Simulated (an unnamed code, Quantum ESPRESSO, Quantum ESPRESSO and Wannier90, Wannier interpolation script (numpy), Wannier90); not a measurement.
**Spin Hall response of Ge2Mo**

Wanted: a Wannier model of Ge2Mo with spin–orbit coupling and its spin Hall conductivity.

Program: Quantum ESPRESSO and Wannier90. Level of theory: PBEsol, plane waves, spinors with spin–orbit coupling; Wannier interpolation. Results are calculated unless marked as measured.

## (1) Starting point

Symmetry: I4/mmm, No. 139, tetragonal system. Conventional cell: a = 3.320 Å, b = 3.320 Å, c = 8.186 Å, α = 90.00°, β = 90.00°, γ = 90.00°. Nearest to Ge lie 5 Ge at 2.65 to 2.76 Å and 5 Mo at 2.70 to 2.77 Å. Nearest to Mo lie 10 Ge at 2.70 to 2.77 Å. Farther neighbours are not listed.

Coordinates:

```cif
data_structure
_symmetry_space_group_name_H-M 'P 1'
_symmetry_Int_Tables_number 1
_cell_length_a 4.7187
_cell_length_b 4.7187
_cell_length_c 4.7187
_cell_angle_alpha 138.804
_cell_angle_beta 138.804
_cell_angle_gamma 59.675
_cell_volume 45.12
loop_
_atom_site_label
_atom_site_type_symbol
_atom_site_fract_x
_atom_site_fract_y
_atom_site_fract_z
_atom_site_occupancy
Ge1 Ge 0.66167 0.66167 0.00000 1
Ge2 Ge 0.33833 0.33833 0.00000 1
Mo3 Mo 0.00000 0.00000 0.00000 1
```

The cell is taken from the Materials Project. The cell comes from a database of computed structures and need not be a phase that has been made.

## (2) SCF on spinors

A spin Hall current needs spin–orbit coupling here, so the states are spinors from the start. The run fixes the density and the energy scale for the windows of the Wannier step.

The input, scf.in:

```
&control
  calculation = 'scf', prefix = 'w', outdir = './tmp', pseudo_dir = './pseudo'
/
&system
  ibrav = 0, nat = 3, ntyp = 2
  ecutwfc = 68
  occupations = 'smearing', smearing = 'fd', degauss = 0.003675
  nbnd = 65
  noncolin = .true., lspinorb = .true.
/
&electrons
  conv_thr = 1e-09, mixing_beta = 0.4, mixing_mode = 'plain', electron_maxstep = 100
/
CELL_PARAMETERS angstrom
 -1.66009646 1.66009646 4.09318966
 1.66009646 -1.66009646 4.09318966
 1.66009646 1.66009646 -4.09318966
ATOMIC_SPECIES
 Ge 1.0 Ge.upf
 Mo 1.0 Mo.upf
ATOMIC_POSITIONS crystal
 Ge 0.66167429 0.66167429 0.00000000
 Ge 0.33832571 0.33832571 0.00000000
 Mo 0.00000000 0.00000000 0.00000000
K_POINTS automatic
 9 9 9 0 0 0
```

Command:

```bash
OMP_NUM_THREADS=1 mpirun -n 4 pw.x -nk 4 -in scf.in > scf.out
```

The log of the run:

```text
[excerpt: banner, timings and solver notes left out]
Program PWSCF v.7.5 starts
     bravais-lattice index     =            0
     lattice parameter (alat)  =       8.9170  a.u.
     unit-cell volume          =     304.4985 (a.u.)^3
     number of atoms/cell      =            3
     number of atomic types    =            2
     number of electrons       =        42.00
     number of Kohn-Sham states=           65
     kinetic-energy cutoff     =      68.0000  Ry
     charge density cutoff     =     272.0000  Ry
     scf convergence threshold =      1.0E-09
     mixing beta               =       0.4000
     number of iterations used =            8  plain     mixing
     Exchange-correlation= PBESOL
                           (   1   4  10   8   0   0   0)
     Non magnetic calculation with spin-orbit
     celldm(1)=   8.917033  celldm(2)=   0.000000  celldm(3)=   0.000000
     celldm(4)=   0.000000  celldm(5)=   0.000000  celldm(6)=   0.000000
     crystal axes: (cart. coord. in units of alat)
               a(1) = (  -0.351813   0.351813   0.867442 )
               a(2) = (   0.351813  -0.351813   0.867442 )
               a(3) = (   0.351813   0.351813  -0.867442 )
     reciprocal axes: (cart. coord. in units 2 pi/alat)
               b(1) = (  0.000000  1.421210  0.576408 )
               b(2) = (  1.421210  0.000000  0.576408 )
               b(3) = (  1.421210  1.421210  0.000000 )
     PseudoPot. # 1 for Ge read from file:
     ./pseudo/Ge.upf
     Pseudo is Norm-conserving + core correction, Zval = 14.0
     Generated using ONCVPSP code by D. R. Hamann
     PseudoPot. # 2 for Mo read from file:
     ./pseudo/Mo.upf
     Pseudo is Norm-conserving + core correction, Zval = 14.0
     Generated using ONCVPSP code by D. R. Hamann
     atomic species   valence    mass     pseudopotential
     Ge               14.00     1.00000     Ge( 1.00)
     Mo               14.00     1.00000     Mo( 1.00)
     16 Sym. Ops., with inversion, found
   Cartesian axes
     site n.     atom                  positions (alat units)
         1        Ge     tau(   1) = (  -0.0000000  -0.0000000   1.1479279  )
         2        Ge     tau(   2) = (  -0.0000000  -0.0000000   0.5869557  )
         3        Mo     tau(   3) = (   0.0000000   0.0000000   0.0000000  )
     number of k points=    75  Fermi-Dirac smearing, width (Ry)=  0.0037
                       cart. coord. in units 2pi/alat
        k(    1) = (   0.0000000   0.0000000   0.0000000), wk =   0.0013717
[... cut ...]
    27.8246  27.8246  29.3480  29.3480  31.0927  31.0927  31.4048  31.4049
    32.4248
          k =-0.0000-0.0000 0.5124 (  2888 PWs)   bands (ev):
   -42.7546 -42.7546 -18.5949 -18.5949 -16.1177 -16.1177 -16.0779 -16.0779
    -7.0497  -7.0497  -7.0422  -7.0422  -7.0334  -7.0334  -7.0173  -7.0173
    -6.4984  -6.4984  -6.4749  -6.4749  -6.4465  -6.4465  -6.4337  -6.4337
    -6.4065  -6.4065  -6.3731  -6.3731   6.0572   6.0572   7.7484   7.7484
    15.1253  15.1253  16.4574  16.4574  17.0662  17.0662  17.2156  17.2156
    17.8577  17.8577  18.0456  18.0456  18.4207  18.4207  20.5537  20.5537
    22.6543  22.6543  25.1378  25.1378  26.6561  26.6561  26.9144  26.9144
    27.0053  27.0053  28.7883  28.7883  29.1882  29.1882  29.3030  29.3030
    33.0669
          k = 0.0000 1.2633-0.0000 (  2876 PWs)   bands (ev):
   -42.7533 -42.7533 -18.5993 -18.5993 -16.1207 -16.1207 -16.0864 -16.0864
    -7.0503  -7.0503  -7.0404  -7.0404  -7.0357  -7.0357  -7.0151  -7.0151
    -6.4998  -6.4998  -6.4771  -6.4771  -6.4457  -6.4457  -6.4304  -6.4304
    -6.4029  -6.4029  -6.3738  -6.3738   6.3291   6.3291   7.7453   7.7453
    14.7147  14.7147  15.9690  15.9690  17.0282  17.0282  17.2067  17.2067
    17.5401  17.5401  17.7231  17.7231  19.0657  19.0657  21.6706  21.6706
    22.6690  22.6690  25.0185  25.0185  25.9740  25.9740  26.3679  26.3679
    26.4423  26.4423  29.3358  29.3358  29.3988  29.3988  30.1671  30.1671
    33.5182
     the Fermi energy is    17.9454 ev
!    total energy              =    -497.33679137 Ry
     estimated scf accuracy    <          9.5E-10 Ry
     smearing contrib. (-TS)   =      -0.00049027 Ry
     internal energy E=F+TS    =    -497.33630109 Ry
     The total energy is F=E-TS. E is the sum of the following terms:
     one-electron contribution =    -123.39055257 Ry
     hartree contribution      =      96.56682407 Ry
     xc contribution           =    -107.13346218 Ry
     ewald contribution        =    -363.37911042 Ry
     convergence has been achieved in   9 iterations
     XML data file, charge density, pseudopotentials, collected wavefunctions
     Called by init_run:
     Called by electrons:
     Called by c_bands:
     Called by *egterg:
     Called by h_psi:
                                        0.00s GPU  (     719 calls)
     General routines
     Parallel routines
=------------------------------------------------------------------------------=
   JOB DONE.
=------------------------------------------------------------------------------=
=------------------------------------------------------------------------------=
   JOB DONE.
=------------------------------------------------------------------------------=
```

The job ended after 2.7 min (4 MPI ranks of Arm Neoverse V2, shared host).

Read from the output:

```yaml
fermi_energy: 17.95 eV
```

The run, held to time reversal, converged; its Fermi energy lies at 17.95 eV on this program's zero.

## (3) States along a path

A path that lies mostly off the mesh serves as the test of the interpolation.

The input, bands.in:

```
&control
  calculation = 'bands', prefix = 'w', outdir = './tmp', pseudo_dir = './pseudo', verbosity = 'low'
/
&system
  ibrav = 0, nat = 3, ntyp = 2
  ecutwfc = 68
  occupations = 'smearing', smearing = 'fd', degauss = 0.003675
  nbnd = 65
  noncolin = .true., lspinorb = .true.
/
&electrons
  conv_thr = 1e-09, mixing_beta = 0.4, mixing_mode = 'plain', electron_maxstep = 100, diago_full_acc = .true.
/
CELL_PARAMETERS angstrom
 -1.66009646 1.66009646 4.09318966
 1.66009646 -1.66009646 4.09318966
 1.66009646 1.66009646 -4.09318966
ATOMIC_SPECIES
 Ge 1.0 Ge.upf
 Mo 1.0 Mo.upf
ATOMIC_POSITIONS crystal
 Ge 0.66167429 0.66167429 0.00000000
 Ge 0.33832571 0.33832571 0.00000000
 Mo 0.00000000 0.00000000 0.00000000
K_POINTS crystal_b
6
 0.00000000 0.00000000 0.00000000 10
 -0.00000000 0.00000000 0.50000000 10
 0.25000000 0.25000000 0.25000000 10
 -0.00000000 0.50000000 0.00000000 10
 0.00000000 0.00000000 0.00000000 10
 0.50000000 0.50000000 -0.50000000 10
```

Command:

```bash
OMP_NUM_THREADS=1 mpirun -n 4 pw.x -nk 4 -in bands.in > bands.out
```

The log of the run:

```text
[excerpt: banner, timings and solver notes left out]
[banner, memory and clock lines left out]
     bravais-lattice index     =            0
     lattice parameter (alat)  =       8.9170  a.u.
     unit-cell volume          =     304.4985 (a.u.)^3
     number of atoms/cell      =            3
     number of atomic types    =            2
     number of electrons       =        42.00
     number of Kohn-Sham states=           65
     kinetic-energy cutoff     =      68.0000  Ry
     charge density cutoff     =     272.0000  Ry
     Exchange-correlation= PBESOL
[...]
-6.4996  -6.4996  -6.4756  -6.4756  -6.4471  -6.4471  -6.4338  -6.4338
    -6.4066  -6.4066  -6.3731  -6.3731   6.1934   6.1934   7.5730   7.5730
    15.1190  15.1190  16.4360  16.4360  17.4224  17.4224  17.4647  17.4647
    17.5131  17.5131  17.7129  17.7129  18.4202  18.4202  20.9706  20.9706
    22.3210  22.3210  25.2509  25.2509  26.6967  26.6967  26.9947  26.9947
    27.2726  27.2726  28.6439  28.6439  28.8988  28.8988  28.9890  28.9890
    33.0322
     XML data file, pseudopotentials, collected wavefunctions
                                        0.00s GPU  (     549 calls)
                                        0.00s GPU  (     549 calls)
```

It took 86 s on 4 MPI ranks.

## (4) States on the Wannier mesh

This interface needs every point of a uniform mesh, without symmetry, and many empty states for the outer window.

The input, nscf.in:

```
&control
  calculation = 'nscf', prefix = 'w', outdir = './tmp', pseudo_dir = './pseudo', verbosity = 'low'
/
&system
  ibrav = 0, nat = 3, ntyp = 2
  ecutwfc = 68
  occupations = 'smearing', smearing = 'fd', degauss = 0.003675
  nbnd = 98
  noncolin = .true., lspinorb = .true.
  nosym = .true., noinv = .true.
/
&electrons
  conv_thr = 1e-09, mixing_beta = 0.4, mixing_mode = 'plain', electron_maxstep = 100, diago_full_acc = .true.
/
CELL_PARAMETERS angstrom
 -1.66009646 1.66009646 4.09318966
 1.66009646 -1.66009646 4.09318966
 1.66009646 1.66009646 -4.09318966
ATOMIC_SPECIES
 Ge 1.0 Ge.upf
 Mo 1.0 Mo.upf
ATOMIC_POSITIONS crystal
 Ge 0.66167429 0.66167429 0.00000000
 Ge 0.33832571 0.33832571 0.00000000
 Mo 0.00000000 0.00000000 0.00000000
K_POINTS crystal
216
 0.0000000000 0.0000000000 0.0000000000 0.00462963
 0.0000000000 0.0000000000 0.1666666667 0.00462963
 0.0000000000 0.0000000000 0.3333333333 0.00462963
 ... (the rest of the uniform mesh)
```

Command:

```bash
OMP_NUM_THREADS=1 mpirun -n 4 pw.x -nk 4 -in nscf.in > nscf.out
```

The log of the run:

```text
[excerpt: banner, timings and solver notes left out]
[banner, memory and clock lines left out]
     bravais-lattice index     =            0
     lattice parameter (alat)  =       8.9170  a.u.
     unit-cell volume          =     304.4985 (a.u.)^3
     number of atoms/cell      =            3
     number of atomic types    =            2
     number of electrons       =        42.00
     number of Kohn-Sham states=           98
     kinetic-energy cutoff     =      68.0000  Ry
     charge density cutoff     =     272.0000  Ry
[...]
Dense  grid:    23077 G-vectors     FFT dimensions: (  48,  48,  48)
     The potential is recalculated from file :
     ./tmp/w.save/charge-density
     Starting wfcs are   56 randomized atomic wfcs +   42 random wfcs
     Band Structure Calculation
     End of band structure calculation
     Number of k-points >= 100: set verbosity='high' to print the bands.
     the Fermi energy is    17.9445 ev
     (compare with:    17.9454 eV, computed in scf)
     XML data file, pseudopotentials, collected wavefunctions
                                        0.00s GPU  (    2499 calls)
                                        0.00s GPU  (    2499 calls)
```

The job ended after 12 min (4 MPI ranks; 48 min of CPU time).

## (5) Overlaps, projections and spin matrices

Overlaps between neighbouring points give spreads and the position operator; the spin matrices serve the spin current.

The input, pw2wan.in:

```
&inputpp
  outdir = './tmp', prefix = 'w', seedname = 'w'
  write_mmn = .true., write_amn = .true., write_spn = .true., spn_formatted = .true.
/
```

Command:

```bash
OMP_NUM_THREADS=1 mpirun -n 4 pw2wannier90.x -in pw2wan.in > pw2wannier90.out
```

The log of the run:

```text
[excerpt: banner, timings and solver notes left out]
[banner, memory and clock lines left out]
     Reading nscf_save data
     ./tmp/w.save/
     IMPORTANT: XC functional enforced from input :
     Exchange-correlation= PBESOL
                           (   1   4  10   8   0   0   0)
     Any further DFT definition will be discarded
     Please, verify this is what you really want
     Reading collected, re-writing distributed wavefunctions
      Spin CASE ( non-collinear )
  Wannier mode is: standalone
  -----------------
  *** Reading nnkp
  -----------------
[...]
-0.000000   -0.000000    1.147920  1  1  1    1.000000
[... cut ...]
  *** Compute  A projections
  Number of local k points =      216
  AMN calculated
  ---------------
  *** Compute  M
  ---------------
  Number of local k points =      216
  MMN calculated
  ------------------
  *** Compute  Spin
  ------------------
  Number of local k points =      216
  SPIN calculated
  *** Orbital terms are not computed
  *** SHC terms are not computed
  ----------------
  *** Write bands
  ----------------
  *** Plot info is not printed
  *** Parity info is not printed
  ------------
  *** Stop pp
  ------------
     Internal routines:
     Internal routines:
```

The job ended after 1.8 min (4 MPI ranks; 7 min of CPU time).

## (6) Wannier90

The subspace is chosen for smoothness across the zone with the frozen states kept; with no localisation steps the functions are the projections of the trial orbitals on that subspace.

The input, w.win:

```
num_wann = 34
num_bands = 70
exclude_bands = 1-28
dis_win_max = 48.14
dis_froz_max = 20.95
dis_num_iter = 100
dis_conv_tol = 1e-7
dis_mix_ratio = 0.8
num_iter = 0
conv_tol = 1e-6
conv_window = 4
num_print_cycles = 50
guiding_centres = true
spinors = true
spn_formatted = true
write_u_matrices = true
begin projections
f=0.661674,0.661674,0.000000:s;p
f=0.338326,0.338326,0.000000:s;p
f=0.000000,0.000000,0.000000:s;p;d
end projections
begin unit_cell_cart
ang
 -1.66009646 1.66009646 4.09318966
 1.66009646 -1.66009646 4.09318966
 1.66009646 1.66009646 -4.09318966
end unit_cell_cart
begin atoms_frac
Ge 0.66167429 0.66167429 0.00000000
Ge 0.33832571 0.33832571 0.00000000
Mo 0.00000000 0.00000000 0.00000000
end atoms_frac
mp_grid = 6 6 6
begin kpoints
 0.0000000000 0.0000000000 0.0000000000
 0.0000000000 0.0000000000 0.1666666667
 0.0000000000 0.0000000000 0.3333333333
 ... (the rest of the uniform mesh)
end kpoints
```

Command:

```bash
OMP_NUM_THREADS=1 mpirun -n 4 wannier90.x w > wannier90.out
```

The log of the run:

```text
[excerpt: banners, tables of k-points and intermediate centres left out]
                                    SYSTEM
                                    ------
                              Lattice Vectors (Ang)
                    a_1    -1.660096   1.660096   4.093190
                    a_2     1.660096  -1.660096   4.093190
                    a_3     1.660096   1.660096  -4.093190
                   Unit Cell Volume:      45.12202  (Ang^3)
                        Reciprocal-Space Vectors (Ang^-1)
                    b_1     0.000000   1.892416   0.767517
                    b_2     1.892416   0.000000   0.767517
                    b_3     1.892416   1.892416  -0.000000
 *----------------------------------------------------------------------------*
 |   Site       Fractional Coordinate          Cartesian Coordinate (Ang)     |
 +----------------------------------------------------------------------------+
 | ge   1   0.66167   0.66167  -0.00000   |   -0.00000   0.00000   5.41672    |
 | ge   2   0.33833   0.33833  -0.00000   |    0.00000  -0.00000   2.76966    |
 | mo   1   0.00000   0.00000   0.00000   |    0.00000   0.00000   0.00000    |
 *----------------------------------------------------------------------------*
                                ------------
[... cut ...]
  WF centre and spread   16  (  0.000000, -0.000000,  2.618938 )     1.53905454
  WF centre and spread   17  (  0.000000, -0.000000, -0.000000 )     2.76148604
  WF centre and spread   18  ( -0.000000,  0.000000,  0.000000 )     2.76148604
  WF centre and spread   19  ( -0.000000, -0.000000,  0.000000 )     3.05697054
  WF centre and spread   20  (  0.000000, -0.000000,  0.000000 )     3.05697054
  WF centre and spread   21  (  0.000000, -0.000000, -0.000000 )     2.99158003
  WF centre and spread   22  (  0.000000,  0.000000, -0.000000 )     2.99158003
  WF centre and spread   23  (  0.000000,  0.000000, -0.000000 )     2.99158003
  WF centre and spread   24  (  0.000000, -0.000000,  0.000000 )     2.99158003
  WF centre and spread   25  (  0.000000,  0.000000, -0.000000 )     1.25810516
  WF centre and spread   26  ( -0.000000,  0.000000, -0.000000 )     1.25810516
  WF centre and spread   27  (  0.000000, -0.000000,  0.000000 )     1.24268369
  WF centre and spread   28  (  0.000000,  0.000000, -0.000000 )     1.24268369
  WF centre and spread   29  (  0.000000,  0.000000, -0.000000 )     1.24268369
  WF centre and spread   30  (  0.000000,  0.000000, -0.000000 )     1.24268369
  WF centre and spread   31  ( -0.000000, -0.000000, -0.000000 )     1.22454606
  WF centre and spread   32  ( -0.000000, -0.000000,  0.000000 )     1.22454606
  WF centre and spread   33  ( -0.000000,  0.000000, -0.000000 )     1.24422271
  WF centre and spread   34  (  0.000000, -0.000000, -0.000000 )     1.24422271
  Sum of centres and spreads (  0.000000, -0.000000, 65.491035 )    59.64323690
         Spreads (Ang^2)       Omega I      =    34.331608849
        ================       Omega D      =     0.002779264
                               Omega OD     =    25.308848666
    Final Spread (Ang^2)       Omega Total  =    59.643236779
 Writing checkpoint file w.chk... done
 *---------------------------------------------------------------------------*
 |                               PLOTTING                                    |
 *---------------------------------------------------------------------------*
 *===========================================================================*
 *===========================================================================*
 All done: wannier90 exiting
```

Hardware: 4 MPI ranks.

Wannier90's subspace iteration was stopped at its cap, which is common practice; the check of the interpolation is the first test of the model.

Numbers from this step:

* gauge-invariant spread: 34.33 Å²
* diagonal spread: 0.002779 Å²
* off-diagonal spread: 25.31 Å²
* total spread: 59.64 Å²

(Continued in part 2 of 2.)

[Logs and program files are shortened in this print: banners, set-up blocks, solver, clock and traceback lines can be left out without a mark of their own.]

[Logs are printed without paths, hosts, clocks, repeated set-up lines and the standing remarks that a program may print on its own settings, such as how far it seeks lower states.]

[Hosts, paths, dates, database ids (printed as entryN), source tags and the programs' standing remarks are cut or masked in the printed files.]

[Where a cell is said to come from a database of computed structures, the database is the Materials Project.]

[Lattice constants of own cells that a recipe calls measured were typed without a cited source.]
